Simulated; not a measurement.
# Charge state −1 of V_Be (site 1) in Be3N2 (P6_3/mmc)

How does the lattice of Be3N2 (P6_3/mmc) respond to V_Be (site 1) at charge −1, and which states lie at the filling edge? The model is a cell of 120 host atoms with 1 Be taken out.

Program: an electronic-structure code. Level of theory: plane-wave PAW DFT, PBEsol; relaxation and single points of a defect supercell at fixed charge in a uniform background. Results are calculated unless marked as measured.

**1. The starting structure**

The cell holds 119 atoms: 71 Be and 48 N. Cell: a = 9.829 Å, b = 9.829 Å, c = 9.710 Å, α = 90.0°, β = 90.0°, γ = 120.0°. It derives from Be3N2 (space group P6_3/mmc). Nearest the centre at fractional (0.500, 0.667, 0.578): N117 at 1.67 Å, N111 at 1.81 Å, N54 at 1.81 Å, N112 at 1.81 Å, Be100 at 2.23 Å, Be42 at 2.23 Å, Be99 at 2.23 Å, Be105 at 2.34 Å. The cell carries charge −1.

Screening for the image-charge correction: ε∞ = (4.54, 4.54, 5.47), ε0 = (11.71, 11.71, 32.82), from a response run on this crystal (DFPT, PBEsol) at that run's own cell.

The cell's shortest repeat is 9.7 Å.

Spin is on, and the cell's moment is fixed at 1 μB.

**2. Relaxation, PBEsol**

Each atom starts 0.05 Å or so off its site in a random direction: a symmetric start keeps its symmetry, and would miss off-centre moves and Jahn–Teller distortions. Forces are taken at one point at (¼, ¼, ¼). The cell holds 1 electron more than the neutral one, with a uniform background that keeps it neutral on the whole. The electron count is odd, so at least one spin is unpaired; this run locks the moment at 1 μB.

qm1_M1.relax/input.yaml

```yaml
crystal:
  lattice:
    - [4.25594168, 2.45716908, 0.0]
    - [-4.25594168, 2.45716908, 0.0]
    - [0.0, 0.0, 9.71005664]
  atoms:
    - { symbol: Be, position: [0.0, 0.66666667, 0.07824696] }
    - { symbol: Be, position: [0.33333333, 0.33333333, 0.07824696] }
    - { symbol: Be, position: [0.66666667, 0.0, 0.07824696] }
    - { symbol: Be, position: [0.0, 0.33333333, 0.57824696] }
    - { symbol: Be, position: [0.33333333, 0.0, 0.57824696] }
    - { symbol: Be, position: [0.66666667, 0.66666667, 0.57824696] }
    - { symbol: Be, position: [0.0, 0.33333333, 0.92175304] }
    - { symbol: Be, position: [0.33333333, 0.0, 0.92175304] }
    - { symbol: Be, position: [0.66666667, 0.66666667, 0.92175304] }
    - { symbol: Be, position: [0.0, 0.66666667, 0.42175304] }
    - { symbol: Be, position: [0.33333333, 0.33333333, 0.42175304] }
    - { symbol: Be, position: [0.66666667, 0.0, 0.42175304] }
    - { symbol: Be, position: [0.0, 0.0, 0.25] }
    - { symbol: Be, position: [0.33333333, 0.66666667, 0.25] }
    - { symbol: Be, position: [0.66666667, 0.33333333, 0.25] }
    - { symbol: Be, position: [0.0, 0.0, 0.75] }
    - { symbol: Be, position: [0.33333333, 0.66666667, 0.75] }
    - { symbol: Be, position: [0.66666667, 0.33333333, 0.75] }
    - { symbol: "N", position: [0.0, 0.0, 0.0] }
    - { symbol: "N", position: [0.33333333, 0.66666667, 0.0] }
    - { symbol: "N", position: [0.66666667, 0.33333333, 0.0] }
    - { symbol: "N", position: [0.0, 0.0, 0.5] }
    - { symbol: "N", position: [0.33333333, 0.66666667, 0.5] }
    - { symbol: "N", position: [0.66666667, 0.33333333, 0.5] }
    - { symbol: "N", position: [0.0, 0.66666667, 0.25] }
    - { symbol: "N", position: [0.33333333, 0.33333333, 0.25] }
    - { symbol: "N", position: [0.66666667, 0.0, 0.25] }
    - { symbol: "N", position: [0.0, 0.33333333, 0.75] }
    - { symbol: "N", position: [0.33333333, 0.0, 0.75] }
    - { symbol: "N", position: [0.66666667, 0.66666667, 0.75] }
  supercell: [2, 2, 1]
  defects: [{ vacancy: 93 }]
total_charge: -1
basis:
  ecutwfc: 420
  xc_grid: 2
hamiltonian:
  xc: pbesol
kpoints:
  mp_grid: { grid: [1, 1, 1], shift: [0.25, 0.25, 0.25] }
magnetization:
  spin_polarized: true
  initial_magnetization: 1
  spin_locking: { lock_magnetization: hard }
scf:
  occupations: { method: fixed }
  max_iter: 60
output:
  forces: true
  charged_corrections:
    epsilon: [4.54, 4.54, 5.47]
    static_epsilon: [11.71, 11.71, 32.82]
relax:
  f_tol: 0.02
  max_steps: 80
  random_displacement: { amplitude: 0.05, seed: 6051 }
checkpoint:
  write: "../qm1_M1.relax.run"
  compress: false
  write_wavefunctions: true
  write_every: 100000
```

The run is started by

```sh
$ dft run input.yaml --threads 4 --pin off --max-ram 7536MiB --backend cpu --events-out ev --progress --plain --runs-dir out
```

Numbers of over 12 decimals in the logs are rounded to 6 here.

Output:

```text
[... repeated set-up lines and file paths are left out, and long positions are rounded to six places ...]
Engine: dft, aarch64-unknown-linux-gnu
Pseudopotentials: kind: paw
Pseudopotential: Be, paw, valence charge 2, recommended cutoff 420 eV (normal), Be.paw
Pseudopotential: N, paw, valence charge 5, recommended cutoff 420 eV (normal), N.paw
Functional definition: PBEsol
  exchange = pbesol_x
  correlation = pbesol_c
Crystal: 119 atoms, lattice volume = 812.349 Å³
Basis set: ecut = 420 eV, 15933 PW (Γ), exchange–correlation on 144×144×144 points (8 copies of the dense FFT grid, shifted against one another)
Bands: 311, of which v1, the nominal top of the filled ones, is band 192 counted from 1 (191 counted from 0)
Symmetry: 1 space group operations
k-points: 1
Non-local potential: Be, projectors of the file, l = 0: 2, l = 1: 2, l = 2: 1
Non-local potential: N, projectors of the file, l = 0: 2, l = 1: 2, l = 2: 1
PAW form: soft (Blöchl's): semilocal exchange-correlation on the pseudo side does not see the compensation charge
PAW frozen core: Be, regenerated for the run's functional, and the local potential with it (the file was generated under x = pbe(κ = 0.804, μ = 0.219515), c = pbe(β = 0.066725))
PAW frozen core: N, regenerated for the run's functional, and the local potential with it (the file was generated under x = pbe(κ = 0.804, μ = 0.219515), c = pbe(β = 0.066725))
PAW one-centre angular grid: Be, 110 points (default); XC on 64 Gauss nodes
PAW one-centre angular grid: N, 110 points (default); XC on 64 Gauss nodes
Initial density: superposition of atomic densities (chi_scale 0.1, normalization cell, long waves kept (reshape's long-wave potential 0.13 eV rms))
Starting moments: Σ|m| = 1 μB on 119 of 119 sites
Initial wavefunctions: pseudopotential atomic-orbital guess
Functional: x = pbesol(κ = 0.804, μ = 0.123457), c = pbesol(β = 0.046)
SCF iter   1: F=—  HF=-24738.807448 eV  |F-HF|=—  |Δ(HF+E_count)|=         —  Δρ=5.87e-2 (↑5.83e-2 ↓5.87e-2)  dr2=1.28e2  dr2_m=2.75e-1  M=1.000 μB ∫|m|=1.002 μB  β_m=0.30  ethr=3.10e-3  ⟨swp⟩=6.0  Hψ=2586  notcnv=0  defer=232
preconditioner: auto → Resta (q_TF=auto, 2.407 Å⁻¹)  ε∞=3.4  [insulator: Δε(μ)=0.258 eV  Ē_g=16.315 eV  n_scr=198 (ndim 8)  ℏωp=25.5 eV  f_vac=0.000  ε∞_Penn≈3.4]
spin=Collinear: Resta preconditioning applied to the charge; magnetization (m = ρ↑ − ρ↓) channel mixes plain (no charge-response kernel on spin).
SCF iter   2: F=—  HF=-24709.623208 eV  |F-HF|=—  |Δ(HF+E_count)|=    2.92e1  Δρ=3.19e-2 (↑3.07e-2 ↓3.19e-2)  dr2=3.59e1  dr2_m=2.15e-1  M=1.000 μB ∫|m|=1.021 μB  β_m=0.44  ethr=3.10e-3  ⟨swp⟩=2.0  Hψ=1026  notcnv=0  defer=230
SCF iter   3: F=—  HF=-24701.533387 eV  |F-HF|=—  |Δ(HF+E_count)|=    8.09e0  Δρ=2.15e-2 (↑1.40e-2 ↓2.15e-2)  dr2=9.84e0  dr2_m=3.22e-1  M=1.000 μB ∫|m|=1.073 μB  β_m=0.44  ethr=3.10e-3  ⟨swp⟩=3.0  Hψ=800  notcnv=0  defer=232
SCF iter   4: F=—  HF=-24700.098216 eV  |F-HF|=—  |Δ(HF+E_count)|=    1.44e0  Δρ=9.13e-3 (↑8.54e-3 ↓9.13e-3)  dr2=1.61e0  dr2_m=1.85e-2  M=1.000 μB ∫|m|=1.046 μB  β_m=0.58  ethr=2.57e-3  ⟨swp⟩=2.0  Hψ=928  notcnv=0  defer=231
SCF iter   5: F=—  HF=-24699.924954 eV  |F-HF|=—  |Δ(HF+E_count)|=   1.73e-1  Δρ=3.01e-3 (↑1.77e-3 ↓3.01e-3)  dr2=1.78e-1  dr2_m=8.64e-3  M=1.000 μB ∫|m|=1.077 μB  β_m=0.56  ethr=4.19e-4  ⟨swp⟩=2.0  Hψ=664  notcnv=0  defer=234
SCF iter   6: F=—  HF=-24699.907769 eV  |F-HF|=—  |Δ(HF+E_count)|=   1.72e-2  Δρ=1.91e-3 (↑7.43e-4 ↓1.91e-3)  dr2=3.38e-2  dr2_m=6.94e-3  M=1.000 μB ∫|m|=1.083 μB  β_m=0.73  ethr=4.66e-5  ⟨swp⟩=2.0  Hψ=695  notcnv=0  defer=235
SCF iter   7: F=—  HF=-24699.914587 eV  |F-HF|=—  |Δ(HF+E_count)|=   6.82e-3  Δρ=2.06e-3 (↑3.52e-4 ↓2.06e-3)  dr2=5.36e-2  dr2_m=7.14e-3  M=1.000 μB ∫|m|=1.091 μB  β_m=0.59  ethr=8.84e-6  ⟨swp⟩=3.0  Hψ=698  notcnv=0  defer=235
SCF iter   8: F=—  HF=-24699.912017 eV  |F-HF|=—  |Δ(HF+E_count)|=   2.57e-3  Δρ=5.24e-4 (↑1.64e-4 ↓5.24e-4)  dr2=3.76e-3  dr2_m=4.09e-4  M=1.000 μB ∫|m|=1.091 μB  β_m=0.62  ethr=8.84e-6  ⟨swp⟩=2.0  Hψ=549  notcnv=0  defer=235
SCF iter   9: F=—  HF=-24699.911812 eV  |F-HF|=—  |Δ(HF+E_count)|=   2.04e-4  Δρ=2.23e-4 (↑7.16e-5 ↓2.23e-4)  dr2=6.72e-4  dr2_m=6.89e-5  M=1.000 μB ∫|m|=1.092 μB  β_m=0.59  ethr=9.81e-7  ⟨swp⟩=2.0  Hψ=770  notcnv=0  defer=234
SCF iter  10: F=—  HF=-24699.911780 eV  |F-HF|=—  |Δ(HF+E_count)|=   3.24e-5  Δρ=5.21e-5 (↑2.52e-5 ↓5.21e-5)  dr2=4.03e-5  dr2_m=3.39e-6  M=1.000 μB ∫|m|=1.092 μB  β_m=0.64  ethr=1.75e-7  ⟨swp⟩=2.0  Hψ=687  notcnv=0  defer=234
SCF iter  11: F=—  HF=-24699.911780 eV  |F-HF|=—  |Δ(HF+E_count)|=   5.21e-8  Δρ=7.06e-5 (↑1.39e-5 ↓7.06e-5)  dr2=6.03e-5  dr2_m=9.77e-6  M=1.000 μB ∫|m|=1.093 μB  β_m=0.64  ethr=2.61e-9  ⟨swp⟩=4.0  Hψ=1359  notcnv=0
SCF iter  12: F=—  HF=-24699.911780 eV  |F-HF|=—  |Δ(HF+E_count)|=   1.12e-7  Δρ=8.89e-5 (↑9.55e-6 ↓8.89e-5)  dr2=1.04e-4  dr2_m=1.35e-5  M=1.000 μB ∫|m|=1.093 μB  β_m=0.46  ethr=1.05e-8  ⟨swp⟩=2.0  Hψ=691  notcnv=0  defer=234
SCF iter  13: F=—  HF=-24699.911778 eV  |F-HF|=—  |Δ(HF+E_count)|=   2.17e-6  Δρ=6.02e-6 (↑4.34e-6 ↓6.02e-6)  dr2=5.69e-7  dr2_m=8.34e-8  M=1.000 μB ∫|m|=1.093 μB  β_m=0.45  ethr=2.61e-9  ⟨swp⟩=2.0  Hψ=1319  notcnv=0
SCF iter  14: F=-24699.911778 eV  HF=-24699.911778 eV  |F-HF|=6.68e-8  |Δ(HF+E_count)|=   3.17e-8  Δρ=3.98e-6 (↑2.18e-6 ↓3.98e-6)  dr2=1.42e-7  dr2_m=4.98e-8  M=1.000 μB ∫|m|=1.093 μB  ethr=1.49e-10  ⟨swp⟩=2.0  Hψ=926  notcnv=0
SCF 1 converged in 14 iterations: F = -24699.911778 eV  dr2 = 1.42e-7
  greatest PAW one-centre occupation: 0.800 electrons in one spin orbital (limit 2), on the N atom at site 116 (counted from 0), in its partial waves of l = 0
relax step   1: F+E_penalty+E_count = -24699.91177790 eV  Δ(F+E_penalty+E_count) = +0.000e0 eV  max|allowed force component| = 2.516e0 eV/Å  Δτ_max = 0.0000 Å  (14 SCF iters, dr2 threshold 1.00e-5 eV, accepted)
[... the SCF cycles and remarks between the steps are left out from here to the last step ...]
relax step   2: F+E_penalty+E_count = -24702.42212543 eV  Δ(F+E_penalty+E_count) = -2.510e0 eV  max|allowed force component| = 1.055e0 eV/Å  Δτ_max = 0.1180 Å  (9 SCF iters, dr2 threshold 1.00e-4 eV, accepted)
relax step   3: F+E_penalty+E_count = -24703.58015346 eV  Δ(F+E_penalty+E_count) = -1.158e0 eV  max|allowed force component| = 4.639e-1 eV/Å  Δτ_max = 0.2000 Å  (8 SCF iters, dr2 threshold 6.96e-5 eV, accepted)
relax step   4: F+E_penalty+E_count = -24703.67552684 eV  Δ(F+E_penalty+E_count) = -9.537e-2 eV  max|allowed force component| = 4.963e-1 eV/Å  Δτ_max = 0.2000 Å  (8 SCF iters, dr2 threshold 3.79e-5 eV, accepted)
relax step   5: F+E_penalty+E_count = -24703.72721013 eV  Δ(F+E_penalty+E_count) = -5.168e-2 eV  max|allowed force component| = 3.488e-1 eV/Å  Δτ_max = 0.1226 Å  (6 SCF iters, dr2 threshold 4.76e-5 eV, accepted)
relax step   6: F+E_penalty+E_count = -24703.74917281 eV  Δ(F+E_penalty+E_count) = -2.196e-2 eV  max|allowed force component| = 3.311e-1 eV/Å  Δτ_max = 0.0441 Å  (6 SCF iters, dr2 threshold 6.01e-5 eV, accepted)
relax step   7: F+E_penalty+E_count = -24703.74828799 eV  Δ(F+E_penalty+E_count) = +8.848e-4 eV  max|allowed force component| = 3.442e-1 eV/Å  Δτ_max = 0.0463 Å  (6 SCF iters, dr2 threshold 5.42e-5 eV, rejected (line search))
relax step   8: F+E_penalty+E_count = -24703.75700724 eV  Δ(F+E_penalty+E_count) = -7.834e-3 eV  max|allowed force component| = 9.657e-2 eV/Å  Δτ_max = 0.0232 Å  (8 SCF iters, accepted)
relax step   9: F+E_penalty+E_count = -24703.75858463 eV  Δ(F+E_penalty+E_count) = -1.577e-3 eV  max|allowed force component| = 2.714e-2 eV/Å  Δτ_max = 0.0079 Å  (6 SCF iters, dr2 threshold 7.93e-7 eV, accepted)
SCF iter   1: F=—  HF=-24703.758921 eV  |F-HF|=—  |Δ(HF+E_count)|=         —  Δρ=1.26e-4 (↑6.19e-5 ↓1.26e-4)  dr2=3.62e-4  dr2_m=1.94e-5  M=1.000 μB ∫|m|=1.111 μB  β_m=0.30  ethr=4.31e-7  ⟨swp⟩=4.0  Hψ=1153  notcnv=0  defer=235
SCF iter   2: F=—  HF=-24703.758874 eV  |F-HF|=—  |Δ(HF+E_count)|=   4.68e-5  Δρ=4.30e-5 (↑4.01e-5 ↓4.30e-5)  dr2=5.77e-5  dr2_m=1.20e-6  M=1.000 μB ∫|m|=1.111 μB  β_m=0.35  ethr=9.44e-8  ⟨swp⟩=2.0  Hψ=927  notcnv=0  defer=228
SCF iter   3: F=—  HF=-24703.758781 eV  |F-HF|=—  |Δ(HF+E_count)|=   9.27e-5  Δρ=2.65e-5 (↑2.25e-5 ↓2.65e-5)  dr2=1.80e-5  dr2_m=7.16e-7  M=1.000 μB ∫|m|=1.111 μB  β_m=0.49  ethr=1.51e-8  ⟨swp⟩=2.5  Hψ=683  notcnv=0  defer=228
SCF iter   4: F=—  HF=-24703.758776 eV  |F-HF|=—  |Δ(HF+E_count)|=   5.06e-6  Δρ=4.90e-6 (↑4.86e-6 ↓4.90e-6)  dr2=5.22e-7  dr2_m=2.62e-8  M=1.000 μB ∫|m|=1.111 μB  β_m=0.55  ethr=4.71e-9  ⟨swp⟩=2.0  Hψ=683  notcnv=0  defer=228
iter 5 did not close the SCF: its close was put off for a magnetic moment that had not settled (scf_convergence_deferred on its scf_iter line)
SCF iter   5: F=-24703.758776 eV  HF=-24703.758776 eV  |F-HF|=2.92e-8  |Δ(HF+E_count)|=   8.50e-8  Δρ=1.79e-6 (↑1.72e-6 ↓1.79e-6)  dr2=7.71e-8  dr2_m=3.78e-9  M=1.000 μB ∫|m|=1.111 μB  β_m=0.69  ethr=2.61e-11  ⟨swp⟩=3.0  Hψ=1396  notcnv=0
SCF iter   6: F=-24703.758776 eV  HF=-24703.758776 eV  |F-HF|=1.15e-9  |Δ(HF+E_count)|=   9.16e-9  Δρ=3.99e-7 (↑3.40e-7 ↓3.99e-7)  dr2=2.97e-9  dr2_m=1.38e-10  M=1.000 μB ∫|m|=1.111 μB  ethr=2.01e-11  ⟨swp⟩=1.0  Hψ=1313  notcnv=0
SCF 10 converged in 6 iterations: F = -24703.758776 eV  dr2 = 2.97e-9
relax step  10: F+E_penalty+E_count = -24703.75877606 eV  Δ(F+E_penalty+E_count) = -1.914e-4 eV  max|allowed force component| = 9.266e-3 eV/Å  Δτ_max = 0.0020 Å  (6 SCF iters, accepted)
NSCF: frozen V_eff on 1 k-points
the band table was solved once a step of the walk had ended and its energy, with any forces and stress, was formed, with the checks that follow a solve (3313 applications of the Hamiltonian). They found nothing against the state; [...]
SCF converged after 6 iterations
Stability checked in part: among states of this total moment the steps that led to this state did not find it unstable. No probe was made; neither looks for a lower state of another moment (fixed_total_moment; see scf.lower_state_search)
Magnetization: 1.0000 μB (192.0000 up, 191.0000 down)
Absolute magnetization: 1.1123 μB (∫|ρ↑−ρ↓|, with the PAW one-centre terms)
Spin contamination: 0.0008 ħ² per cell (⟨S²⟩ above its minimum at these occupations)
Per-site moments (μB) at R_I (Å): [(1.2705725832482384e-6, 0.689252), (1.9795384833496863e-6, 0.689278), (-3.449158839229416e-5, 0.689164), [... 116 left out ...]
Free energy (F): -24703.758776 eV
Harris-Foulkes:  -24703.758776 eV  (|F-HF|=1.15e-9)
Internal energy: -24703.758776 eV  (E = F + TS)
E sigma→0 (E₀):  -24703.758776 eV
Fermi energy:    7.635726 (↑ 7.635726, ↓ 7.472292) eV
--- Per-component energies (eV) ---
  E_band       = 640.988082
  E_kinetic    = 7953.964675
  E_local      = -9766.660238  (includes V_loc(G=0)·N_el)
  E_nonlocal   = 2517.886451
  E_hartree    = 3098.546933
  E_xc         = -4322.484811
  E_vxc        = -5221.250982  (∫ρ·V_xc dr)
  E_paw        = -9963.521876  (= ΣΔE_a)
  E_vpaw       = -1040.049670  (= ΣTr[D̂ρ^β])
  E_aug_tail   = 0.004643  (compensation charges beyond the density's cutoff)
  E_ewald      = -14223.520022
  E_core_change = 2.025468  (= ΣΔE_core)
  E_smearing   = -0.000000  (= −TS)
  E_closure    = 0.000000  (closes the sum)
  E_deformation_potential = -18.516687  (in the stress; not in F)
  Σ components = -24703.758776   (vs F -24703.758776, Δ=0.00e0)
--- Forces (eV/Å), atoms counted from 1 ---
  atom   1  Be    -0.00207412    -0.00024498     0.00141881
  atom   2  Be     0.00150000     0.00044933     0.00136884
  [... 39 atoms left out ...]
  atom  42  Be    -0.00103961    -0.00103300     0.00159509
  [... 5 atoms left out ...]
  atom  48  Be     0.00497632     0.00356485    -0.00295549
  [... 5 atoms left out ...]
  atom  54  N     -0.00092699    -0.00016996     0.00054586
  [... 44 atoms left out ...]
  atom  99  Be    -0.00237127     0.00077465    -0.00003909
  atom 100  Be     0.00058031     0.00077864    -0.00052757
  [... 4 atoms left out ...]
  atom 105  Be     0.00062072     0.00247733    -0.00071816
  atom 106  Be     0.00126355     0.00287872     0.00926587
  [... 4 atoms left out ...]
  atom 111  N      0.00129206     0.00056578    -0.00145044
  atom 112  N      0.00060076    -0.00009062    -0.00408346
  [... 4 atoms left out ...]
  atom 117  N     -0.00708008     0.00185901     0.00192535
  [... 2 atoms left out ...]
  max |Σ_I F_I| component: 6.56e-6 eV/Å
--- Charged-cell corrections in eV (Makov–Payne, q = -1.000 e, ε = [11.710, 11.710, 32.820]) ---
  F (periodic)     = -24703.758776  (uncorrected; the corrections below are reported, never added to it)
  E_corr1          = +0.124288  (monopole, q²α_M/2ε̄L, of the cell on which ε is isotropic)
  F Makov-Payne    = -24703.634488  (F + E_corr1; no measured alignment; for a localised charge, not one spread in a band: unchecked)
  no potential alignment in this run, which stands beside a crystal: run the host's input off dft write-host-input, and read the two finished runs by dft place-levels (neither reads a slab, a wire or a sheet, whose cell leaves a vacuum)
--- Band table (eV) ---
  k-point 0 ↑: bands = ["-8.3167", "-8.0722", "-8.0073", "-7.9229", [... 303 left out ...] "19.4026", "19.4230", "19.4869", "19.4932"]
  k-point 0 ↓: bands = ["-8.3042", "-8.0584", "-7.9952", "-7.9095", [... 303 left out ...] "19.4089", "19.4292", "19.4949", "19.5029"]
--- Relaxed structure (10 steps of the walk, 9 accepted, 0 SCFs on fresh bases) ---
  F+E_penalty+E_count = -24703.75877606 eV   max|allowed force component| = 9.266e-3 eV/Å
  atoms:
    - { symbol: Be, position: [0.005908, 0.336418, 0.077433] }
    - { symbol: Be, position: [0.169524, 0.172038, 0.077402] }
    [... 39 atoms left out ...]
    - { symbol: Be, position: [0.348334, 0.514828, 0.433151] }
    [... 5 atoms left out ...]
    - { symbol: Be, position: [0.340223, 0.662253, 0.711342] }
    [... 5 atoms left out ...]
    - { symbol: N, position: [0.323146, 0.666022, 0.505022] }
    [... 44 atoms left out ...]
    - { symbol: Be, position: [0.500176, 0.816860, 0.433366] }
    - { symbol: Be, position: [0.650698, 0.666670, 0.433465] }
    [... 4 atoms left out ...]
    - { symbol: Be, position: [0.495794, 0.506610, 0.711540] }
    - { symbol: Be, position: [0.658131, 0.824581, 0.715111] }
    [... 4 atoms left out ...]
    - { symbol: N, position: [0.499576, 0.489529, 0.504868] }
    - { symbol: N, position: [0.677452, 0.843889, 0.503587] }
    [... 4 atoms left out ...]
    - { symbol: N, position: [0.502759, 0.669110, 0.761171] }
    [... 2 atoms left out ...]
```

The job ended after 5.5 min (4 threads of Arm Neoverse V1, shared host; peak memory 2.9 GiB; 22 min of CPU time).

Relaxation path:

| step | energy less that of the first step (eV) | largest force component (eV/Å) |
| --- | --- | --- |
| 1 | 0.0000 | 2.5158 |
| 2 | -2.5103 | 1.0555 |
| 3 | -3.6684 | 0.4639 |
| 4 | -3.7637 | 0.4963 |
| 5 | -3.8154 | 0.3488 |
| 6 | -3.8374 | 0.3311 |
| 7 | -3.8365 | 0.3442 |
| 8 | -3.8452 | 0.0966 |
| 9 | -3.8468 | 0.0271 |
| 10 | -3.8470 | 0.0093 |

Relaxation step 7 was tried and not accepted.

The atoms that moved most (Å, from the sites as typed, ahead of the random displacement, the mean shift of all atoms taken out):

| atom | dx | dy | dz | length |
| --- | --- | --- | --- | --- |
| Be48 | 0.094 | 0.013 | -0.376 | 0.388 |
| Be105 | -0.094 | 0.013 | -0.374 | 0.386 |
| Be106 | 0.000 | -0.084 | -0.339 | 0.350 |
| Be73 | 0.022 | -0.011 | 0.213 | 0.215 |
| Be14 | 0.000 | 0.025 | 0.205 | 0.207 |
| Be104 | -0.022 | -0.011 | 0.205 | 0.206 |
| Be99 | 0.139 | -0.079 | 0.112 | 0.196 |
| Be100 | -0.138 | -0.077 | 0.113 | 0.195 |

The largest force component ends at 0.0093 eV/Å, within the tolerance of 0.02 eV/Å. The energy fell by 3.85 eV, counted from the randomly displaced start.

Neighbours of the ideal centre at the end:

| atom | distance (Å) |
| --- | --- |
| N117 | 1.776 |
| N54 | 1.875 |
| N111 | 1.879 |
| N112 | 1.888 |
| Be48 | 2.017 |
| Be105 | 2.022 |
| Be99 | 2.039 |
| Be100 | 2.042 |
| Be106 | 2.044 |
| Be42 | 2.052 |

[end of part 1 of 2]

[Logs are printed without paths, hosts, clocks, repeated set-up lines and the standing remarks that a program may print on its own settings, such as how far it seeks lower states.]

[Hosts, paths, dates, database ids (printed as entryN), source tags and the programs' standing remarks are cut or masked in the printed files.]

[A defect's name tells the site on which it was built; relaxed atoms can leave that site.]

[For some hosts the program warned that the k-mesh of the response run may be too coarse for force constants and the static dielectric constant; such warnings are not shown here.]
